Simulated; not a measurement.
# The substitutional impurity S_N in BN (P6_3mc) at charge 0, part 2 of 2

Wanted: the geometry of S_N at charge 0 in BN (P6_3mc), and the states that it brings. We take a cell of 128 host atoms with 1 N taken out and 1 S put in.

Plane-wave PAW DFT, r2SCAN; relaxation and single points of a defect supercell.

So far: The starting structure; Relaxation, r2SCAN.

## (3) Levels and charges at this geometry

Level of this step: plane-wave PAW DFT, r2SCAN; single point of a neutral defect supercell on the structure relaxed with r2SCAN; PAW set soft_1.

The relaxed structure is kept and the sampling changed to a 2×2×2 shifted mesh. This run also reports how far each state near the gap is spread, and the spin density at the nuclei.

The sampling is now a 2×2×2 shifted mesh.

q0_M1.point/input.yaml

```yaml
crystal:
  checkpoint: "../q0_M1.relax.run"
  host: checkpoint
basis:
  ecutwfc: 500
  xc_grid: 2
hamiltonian:
  xc: r2scan
  pseudopotentials: { kind: paw, paw: { folder: soft_1 } }
kpoints:
  mp_grid: { grid: [2, 2, 2], shift: [0.5, 0.5, 0.5] }
magnetization:
  spin_polarized: true
  initial_magnetization: 1
  spin_locking: { lock_magnetization: hard }
scf:
  occupations: { method: fermi_dirac, width: 0.01 }
  max_iter: 100
output:
  forces: true
  eigenvalues: true
  charged_corrections:
    epsilon: [4.59, 4.59, 4.76]
    static_epsilon: [6.67, 6.67, 7.23]
    defect_position: [0.552159, 0.385492, 0.5]
  eigenstates: { localisation: true }
  populations: true
  efg: {}
  band_densities: [{ bands: [v1, v1] }, { bands: [c1, c1] }]
  write_density: true
  write_potential: true
  volumetric_format: npy
checkpoint:
  read: "../q0_M1.relax.run"
  write: "../q0_M1.point.run"
  compress: false
  write_wavefunctions: false
  write_every: 100000
```

Run with:

```
$ dft run input.yaml --threads 8 --pin off --max-ram 22609MiB --backend cpu --events-out ev --progress --plain --runs-dir out
```

Numbers of over 12 decimals in the logs are rounded to 6 here.

What it wrote:

```text
[...]
crystal.checkpoint: the structure is that of <dir>, a `relax` run, at its step 10: its result, under r2scan at a charge of 0 e; 128 atoms read, 0 with a starting moment; crystal.structure_sha256 for this input is
[...]
Crystal: 128 atoms, lattice volume = 754.123 Å³
Basis set: ecut = 500 eV, 19137 PW (Γ), exchange–correlation on 180×180×144 points (8 copies of the dense FFT grid, shifted against one another)
Bands: 385, of which v1, the nominal top of the filled ones, is band 257 counted from 1 (256 counted from 0)
Symmetry: 1 space group operations
[...]
k-points: 4 of 8 (time reversal used)
[...]
Stability of the state it starts from, as read at its close in the collinear treatment: not read, because the mixer in use, unlike msr1, does not test its closes by its own steps (another_mixer); its run was given moments
Starting moments: Σ|m| = 1 μB on 128 of 128 sites; this step starts from the density that it was given
[...]
SCF iter  10: F=-35325.715039 eV  HF=-35325.715039 eV  |F-HF|=1.75e-9  |Δ(HF+E_count)|=   1.87e-8  Δρ=9.53e-7 (↑9.16e-7 ↓9.53e-7)  dr2=1.25e-8  dr2_τ=1.61e-10  dr2_m=2.50e-10  M=1.000 μB ∫|m|=1.113 μB  ethr=9.72e-12  ⟨swp⟩=8.4  Hψ=14938  notcnv=0
SCF 1 converged in 10 iterations: F = -35325.715039 eV  dr2 = 1.25e-8
[...]
this state was not tested for a lower state beside it, because the mixer in use, unlike msr1, does not test its closes by its own steps (another_mixer; see scf.mixing.algorithm and scf.lower_state_search)
SCF converged after 10 iterations
Magnetization: 1.0000 μB (257.0000 up, 256.0000 down)
Absolute magnetization: 1.1143 μB (∫|ρ↑−ρ↓|, with the PAW one-centre terms)
[...]
Per-site moments (μB) at R_I (Å): [(0.0010904, 0.638235), (0.00464267, 0.635879), (0.000390707, 0.641774), [... 125 left out ...]
Free energy (F): -35325.715039 eV
[...]
Internal energy: -35325.715039 eV  (E = F + TS)
E sigma→0 (E₀):  -35325.715039 eV
Fermi energy:    16.984489 (↑ 17.095185, ↓ 14.226653) eV
[...]
--- Forces (eV/Å), atoms counted from 1 ---
  atom   1  B      0.04116295    -0.03274608    -0.02692456
  atom   2  B      0.09943375    -0.00099415    -0.02285608
  [... 1 atom left out ...]
  atom   4  B      0.12296144    -0.00702053     0.11330088
  [... 11 atoms left out ...]
  atom  16  N     -0.06561956     0.02242428    -0.01978623
  [... 7 atoms left out ...]
  atom  24  B     -0.19705612     0.12196725    -0.12719299
  [... 52 atoms left out ...]
  atom  77  N     -0.05885799     0.05431990     0.07552051
  [... 4 atoms left out ...]
  atom  82  B     -0.05089231     0.03056180    -0.14170157
  [... 11 atoms left out ...]
  atom  94  S     -0.08748679     0.06603439     0.09325981
  [... 1 atom left out ...]
  atom  96  N     -0.07750985     0.01327925     0.07756422
  [... 14 atoms left out ...]
  atom 111  N     -0.08684703    -0.01843278    -0.03792382
  [... 1 atom left out ...]
  atom 113  B      0.05446152    -0.11826618     0.10247386
  [... 11 atoms left out ...]
  atom 125  N     -0.03462150     0.04755888    -0.01542030
  [... 3 atoms left out ...]
  max |Σ_I F_I| component: 3.47e-3 eV/Å
--- PAW observables at the nuclei: V_zz in 10²¹ V/m², potentials from the cell's mean, atoms counted from 1 ---
  [... 6 lines on atoms farther from the defect left out ...]
  atom   4  B  V_zz =    -0.178725   η = 0.9109   by run symmetry: allowed
            electrostatic potential = -327.847292 V   contact ρ = 484.975492 e/Å³   contact ρ_s (e/Å³): all electrons +0.099980, valence +0.117238
  [... 22 lines on atoms farther from the defect left out ...]
  atom  16  N  V_zz =    -1.156783   η = 0.7116   by run symmetry: allowed
[...]
atom  24  B  V_zz =    +0.340198   η = 0.2957   by run symmetry: allowed
[...]
atom  77  N  V_zz =    -1.113748   η = 0.8597   by run symmetry: allowed
[...]
atom  82  B  V_zz =    -0.442917   η = 0.4277   by run symmetry: allowed
[...]
atom  94  S  V_zz =    -3.414489   η = 0.2298   by run symmetry: allowed
[...]
atom  96  N  V_zz =    -1.110284   η = 0.8630   by run symmetry: allowed
[...]
atom 111  N  V_zz =    -1.072821   η = 0.6922   by run symmetry: allowed
[...]
atom 113  B  V_zz =    -0.172468   η = 0.8707   by run symmetry: allowed
[...]
atom 125  N  V_zz =    -1.162410   η = 0.7135   by run symmetry: allowed
[...]
--- Band table (eV; the first three rows and the last of 8) ---
[...]
[... further k-points left out ...]
--- Löwdin populations: 128 sites ---
  site symbol       q [e]    m [muB]
     0      B      2.6505     0.0046
     1      B      2.6584     0.0120
  [... 1 atom left out ...]
     3      B      2.8747     0.0426
  [... 11 atoms left out ...]
    15      N      5.3118     0.0041
  [... 7 atoms left out ...]
    23      B      2.8944     0.0584
  [... 52 atoms left out ...]
    76      N      5.3162    -0.0019
  [... 4 atoms left out ...]
    81      B      2.9298     0.1766
  [... 11 atoms left out ...]
    93      S      5.0821     0.0959
  [... 1 atom left out ...]
    95      N      5.3162    -0.0020
  [... 14 atoms left out ...]
   110      N      5.3113     0.0014
  [... 1 atom left out ...]
   112      B      2.8759     0.0459
  [... 11 atoms left out ...]
   124      N      5.3119     0.0040
  [... 3 atoms left out ...]
  spilling = 0.004402 (of n_electrons = 513.000000)
--- Band densities, each state counted as filled ---
  window                                       electrons  max residual (eV)  cut levels
  bands: [v1, v1]                    1.000000 + 1.000000             2.8e-4           0
  bands: [c1, c1]                    1.000000 + 1.000000             3.2e-4           0
```

Wall time 5.1 min (8 threads of Arm Neoverse V2, shared host); peak memory 13 GiB; 35 min of CPU time.

Under r2SCAN at a 2×2×2 shifted mesh the largest force component on this structure is 0.20 eV/Å, so it isn't at rest in these settings.

From eigenstates.tsv, first k-point; energies on the run's zero. The participation number counts the atoms that a state is spread over, of 128; bands count from 0.

| spin | band | energy (eV) | occupation | participation | largest share on | share |
| --- | --- | --- | --- | --- | --- | --- |
| down | 250 | 10.075 | 1.00 | 48.6 | S94 | 0.09 |
| down | 251 | 10.153 | 1.00 | 65.8 | S94 | 0.04 |
| down | 252 | 10.453 | 1.00 | 89.3 | N89 | 0.02 |
| down | 253 | 10.507 | 1.00 | 83.2 | S94 | 0.04 |
| down | 254 | 10.842 | 1.00 | 66.0 | N60 | 0.02 |
| down | 255 | 10.937 | 1.00 | 59.5 | S94 | 0.04 |
| down | 256 | 17.396 | 0.00 | 35.5 | S94 | 0.12 |
| down | 257 | 17.452 | 0.00 | 47.3 | S94 | 0.10 |
| down | 258 | 17.979 | 0.00 | 36.8 | S94 | 0.10 |
| down | 259 | 18.328 | 0.00 | 61.4 | S94 | 0.07 |
| down | 260 | 18.419 | 0.00 | 35.3 | S94 | 0.12 |
| up | 251 | 10.139 | 1.00 | 66.9 | S94 | 0.03 |
| up | 252 | 10.443 | 1.00 | 90.1 | N89 | 0.02 |
| up | 253 | 10.483 | 1.00 | 88.7 | S94 | 0.03 |
| up | 254 | 10.837 | 1.00 | 66.2 | N60 | 0.02 |
| up | 255 | 10.925 | 1.00 | 60.9 | S94 | 0.04 |
| up | 256 | 16.817 | 1.00 | 15.6 | S94 | 0.20 |
| up | 257 | 17.336 | 0.00 | 33.4 | S94 | 0.13 |
| up | 258 | 17.888 | 0.00 | 57.0 | S94 | 0.07 |
| up | 259 | 18.209 | 0.00 | 52.1 | S94 | 0.09 |
| up | 260 | 18.303 | 0.00 | 42.2 | S94 | 0.11 |
| up | 261 | 18.536 | 0.00 | 95.6 | S94 | 0.03 |

Under r2SCAN at the first k-point of a 2×2×2 shifted mesh, the highest filled state is spin up, spread over 16 of 128 atoms, and the lowest empty one, 0.52 eV above it, is spin up, spread over 33 of 128 atoms.

Valence electrons by atom (Löwdin), nearest atoms first, with the excess over far atoms of the same element, which can also hold differences between inequivalent host sites (the log counts sites from 0):

| atom | distance from the centre (Å) | electrons | excess |
| --- | --- | --- | --- |
| S94 | 0.06 | 5.082 | - |
| B82 | 1.77 | 2.930 | 0.282 |
| B113 | 1.77 | 2.876 | 0.228 |
| B24 | 1.78 | 2.894 | 0.246 |
| B4 | 1.78 | 2.875 | 0.227 |
| N96 | 2.57 | 5.316 | -0.004 |
| N77 | 2.57 | 5.316 | -0.004 |
| N125 | 2.59 | 5.312 | -0.008 |

The largest moments in the atoms' spheres: B82 0.06, S94 0.05, N89 0.02, B113 0.02, B4 0.01, B24 0.01 μB.

Contact couplings A = (2/3) μ0 ge μB gN μN ρs / (2S h), for each element's most abundant magnetic isotope:

| atom | isotope | distance from the centre (Å) | contact spin density (e/Å³) | A (MHz) |
| --- | --- | --- | --- | --- |
| B82 | 11B | 1.77 | 0.376 | 80.0 |
| B113 | 11B | 1.77 | 0.108 | 22.9 |
| B4 | 11B | 1.78 | 0.1000 | 21.3 |
| N89 | 14N | 2.63 | 0.418 | 20.0 |
| S94 | 33S | 0.06 | -0.270 | -13.7 |
| B17 | 11B | 3.96 | 0.0578 | 12.3 |
| B100 | 11B | 3.95 | 0.0572 | 12.2 |
| N16 | 14N | 2.60 | 0.225 | 10.8 |
| N125 | 14N | 2.59 | 0.221 | 10.6 |
| B24 | 11B | 1.78 | -0.0456 | -9.7 |

Spin density in the ab plane at fractional z = 0.500, through the centre, with atoms of B and N and S within 0.45 Å of it.

Values in e/Å³, 13 rows by 16 columns, each cell a mean:
```
 0.00  0.00  0.00  0.00  0.00  0.00  0.00  0.00  0.00  0.00  0.00  0.00  0.00  0.00  0.00  0.00
 0.00  0.00  0.00  0.00  0.00  0.00  0.00  0.00  0.00  0.00  0.00  0.00  0.00  0.00  0.00  0.00
 0.00  0.00  0.00  0.00  0.00  0.00  0.00  0.00  0.00  0.00  0.00  0.00  0.00  0.00  0.00  0.00
 0.00  0.00  0.00  0.00  0.00  0.00  0.00  0.00  0.00  0.00  0.00  0.00  0.00  0.00  0.00  0.00
 0.00  0.00  0.00  0.00  0.00  0.00  0.00  0.00  0.00  0.00  0.00  0.00  0.00  0.00  0.00  0.00
 0.00  0.00  0.00  0.00  0.00  0.00  0.00  0.00  0.00  0.00  0.01  0.01  0.00  0.00  0.00  0.00
 0.00  0.00  0.00  0.00  0.00  0.00  0.01  0.01  0.00  0.00  0.00  0.00  0.00  0.00  0.00  0.00
 0.00  0.00  0.00  0.00  0.00  0.01  0.05  0.12  0.07  0.00  0.04  0.00 -0.01  0.00  0.00  0.00
 0.00  0.00  0.00  0.00  0.00  0.00  0.04  0.06  0.03  0.01  0.09  0.04  0.02  0.00  0.00  0.00
 0.00  0.00  0.00  0.00  0.00  0.00  0.00  0.00  0.01  0.00  0.00  0.02  0.01  0.00  0.00  0.00
 0.00  0.00  0.00  0.00  0.00  0.00  0.00  0.02  0.03  0.00  0.00  0.00  0.00  0.00  0.00  0.00
 0.00  0.00  0.00  0.00  0.00  0.00  0.00  0.01  0.01  0.00  0.00  0.00  0.00  0.00  0.00  0.00
 0.00  0.00  0.00  0.00  0.00  0.00  0.00  0.00  0.00  0.00  0.00  0.00  0.00  0.00  0.00  0.00
```
Columns run along a (12.2 Å), rows up along b (12.2 Å). Atoms in or near the plane, at fractional coordinates: B at (0.17, 0.33), B at (0.42, 0.08), B at (0.21, 0.04), B at (0.44, 0.28), N at (0.01, 0.18), N at (0.26, 0.43), N at (0.05, 0.39), N at (0.30, 0.13), B at (0.17, 0.83), B at (0.42, 0.58), B at (0.21, 0.54), B at (0.46, 0.79), N at (0.01, 0.68), N at (0.26, 0.93) and more.

Electrostatic potential energy in the ab plane at fractional z = 0.500, through the centre, with atoms of B and N and S within 0.45 Å of it. With pseudopotentials it is smooth inside the atoms' cores, unlike the true potential.

Values in eV, 13 rows by 16 columns, each cell a mean:
```
  5   6  11  -5 -23   9  13  14   5   6  12  -5 -23   9  14  14
-22 -19 -10  -9  -7  12  12   7 -22 -19 -10  -9  -7  12  12   7
  0   8 -14  -4  13  14   0 -27   0   8 -14  -3  13  14   0 -28
-13  10  13  13  11  11  10  -6 -12  10  13  13  11  11  10  -7
-19  10  13  11 -20 -19   0  -9 -19  10  13  11 -21 -18   0  -9
 13  14   3 -20  -4   3 -22  -9  13  14   3 -21  -5   2 -22 -10
 13  13   6 -12  -4  12  11  12  11  11   6 -11  -4  11  11  12
-13 -12   7  -9 -28   8  14   8 -20 -17   8  -6 -29   6  13  13
-10  -5 -24 -11  10  13   5  -8 -16 -10 -15 -20   8  13   6 -11
  2  12   4   9  13  12  -7 -20   6  12   6   5  12  13   3 -19
-30   8  14  13  -3  -2  10  -9 -28   9  14  13  -3  -3  11  -8
  4  13  10  -1 -18 -13 -17 -11   2  13  10  -1 -17 -14 -18 -10
 13  13  -1 -26   2  11  -7   2  13  14   0 -26   2  11  -5   3
```
Columns run along a (12.2 Å; values clipped at the 3rd and 97th percentile), rows up along b (12.2 Å). Atoms in or near the plane, at fractional coordinates: B at (0.17, 0.33), B at (0.42, 0.08), B at (0.21, 0.04), B at (0.44, 0.28), N at (0.01, 0.18), N at (0.26, 0.43), N at (0.05, 0.39), N at (0.30, 0.13), B at (0.17, 0.83), B at (0.42, 0.58), B at (0.21, 0.54), B at (0.46, 0.79), N at (0.01, 0.68), N at (0.26, 0.93) and more.

Valence density in the ab plane at fractional z = 0.500, through the centre, with atoms of B and N and S within 0.45 Å of it. It is the smooth field of the valence electrons, not physical close to the nuclei.

Values in e/Å³, 13 rows by 16 columns, each cell a mean:
```
0.8 0.7 0.3 1.5 2.5 0.5 0.1 0.2 0.8 0.7 0.2 1.5 2.5 0.5 0.1 0.2
2.5 2.3 0.7 1.3 1.5 0.3 0.1 0.4 2.5 2.3 0.7 1.3 1.5 0.3 0.1 0.4
0.8 0.5 0.5 0.4 0.1 0.1 0.4 0.6 0.8 0.5 0.5 0.4 0.1 0.1 0.4 0.6
1.9 0.4 0.2 0.2 0.4 0.4 0.2 1.2 1.9 0.4 0.2 0.2 0.4 0.4 0.2 1.2
2.2 0.5 0.1 0.3 2.3 2.3 0.6 1.6 2.2 0.5 0.1 0.3 2.4 2.3 0.6 1.6
0.2 0.1 0.4 0.6 1.2 0.9 0.6 0.5 0.2 0.1 0.4 0.6 1.2 0.9 0.6 0.5
0.2 0.2 0.3 0.9 1.2 0.3 0.2 0.2 0.2 0.2 0.3 0.9 1.3 0.3 0.2 0.2
1.9 1.8 0.5 1.7 2.8 0.6 0.1 0.4 0.9 0.9 0.5 1.5 2.9 0.8 0.1 0.2
1.7 1.5 0.7 0.7 0.4 0.2 0.3 0.8 1.1 1.0 0.8 0.7 0.5 0.2 0.3 0.6
0.8 0.2 0.3 0.3 0.1 0.2 0.4 0.8 0.6 0.2 0.3 0.3 0.2 0.1 0.3 0.7
2.9 0.6 0.1 0.2 1.3 1.2 0.3 1.8 2.8 0.6 0.1 0.2 1.3 1.2 0.3 1.7
0.8 0.2 0.2 0.6 2.3 2.0 0.7 1.1 1.0 0.2 0.2 0.6 2.2 2.0 0.7 0.9
0.1 0.1 0.4 0.6 0.6 0.3 0.4 0.3 0.1 0.1 0.4 0.6 0.6 0.3 0.4 0.3
```
Columns run along a (12.2 Å), rows up along b (12.2 Å). Atoms in or near the plane, at fractional coordinates: B at (0.17, 0.33), B at (0.42, 0.08), B at (0.21, 0.04), B at (0.44, 0.28), N at (0.01, 0.18), N at (0.26, 0.43), N at (0.05, 0.39), N at (0.30, 0.13), B at (0.17, 0.83), B at (0.42, 0.58), B at (0.21, 0.54), B at (0.46, 0.79), N at (0.01, 0.68), N at (0.26, 0.93) and more.

From the caveats of place-levels on the r2SCAN run of this state at a 2×2×2 shifted mesh, each cut to its opening words:

- charge 0 (1 μB): flagged: stability check not made

## (4) Summary of results

| Property | Result |
| --- | --- |
| charge | 0 |
| total moment | 1.00 μB, locked in the input |
| energy gained in the first finished relaxation of this state as set up | 9.05 eV, from the randomly displaced start |
| largest displacement from the ideal sites | 0.22 Å |
| neighbours of S94 | B 1.73, B 1.77, B 1.78, B 1.83, N 2.56, N 2.56, N 2.58, N 2.58, N 2.60, N 2.60, N 2.60, N 2.60, N 2.61 Å |
| move of S94 off its site | 0.06 Å |
| highest filled state at the first k-point | spin up, spread over 16 of 128 atoms |
| lowest empty state at the first k-point | 0.52 eV above it, spin up, spread over 33 of 128 atoms |

**Reading.** At charge 0 the cell relaxes by 9.05 eV from its start (a figure that depends in part on that start) in its first finished relaxation; after the last one (r2SCAN) atoms stand up to 0.22 Å from the ideal sites; at the first k-point the highest filled state is spread over 16 of 128 atoms and the lowest empty one lies 0.52 eV above it. place-levels (r2SCAN) holds charge 0 at 1 μB, and puts (+1/0) at 5.35 eV (no change of the lowest state) and (0/−1) at 5.30 eV (no change of the lowest state) above the valence top, with a gap of 5.72 eV. The energy fell by 9.047 eV from the randomly displaced start; against the sites as typed, B82 ends farthest off, by 0.22 Å, once the mean shift is taken out. What this leaves open: r2SCAN makes the gap too small and tends to spread out bound carriers; force components of up to 0.20 eV/Å remain in a run at the final settings.

[Logs are printed without paths, hosts, clocks, repeated set-up lines and the standing remarks that a program may print on its own settings, such as how far it seeks lower states.]

[Hosts, paths, dates, database ids (printed as entryN), source tags and the programs' standing remarks are cut or masked in the printed files.]

[A defect's name tells the site on which it was built; relaxed atoms can leave that site.]

[For some hosts the program warned that the k-mesh of the response run may be too coarse for force constants and the static dielectric constant; such warnings are not shown here.]
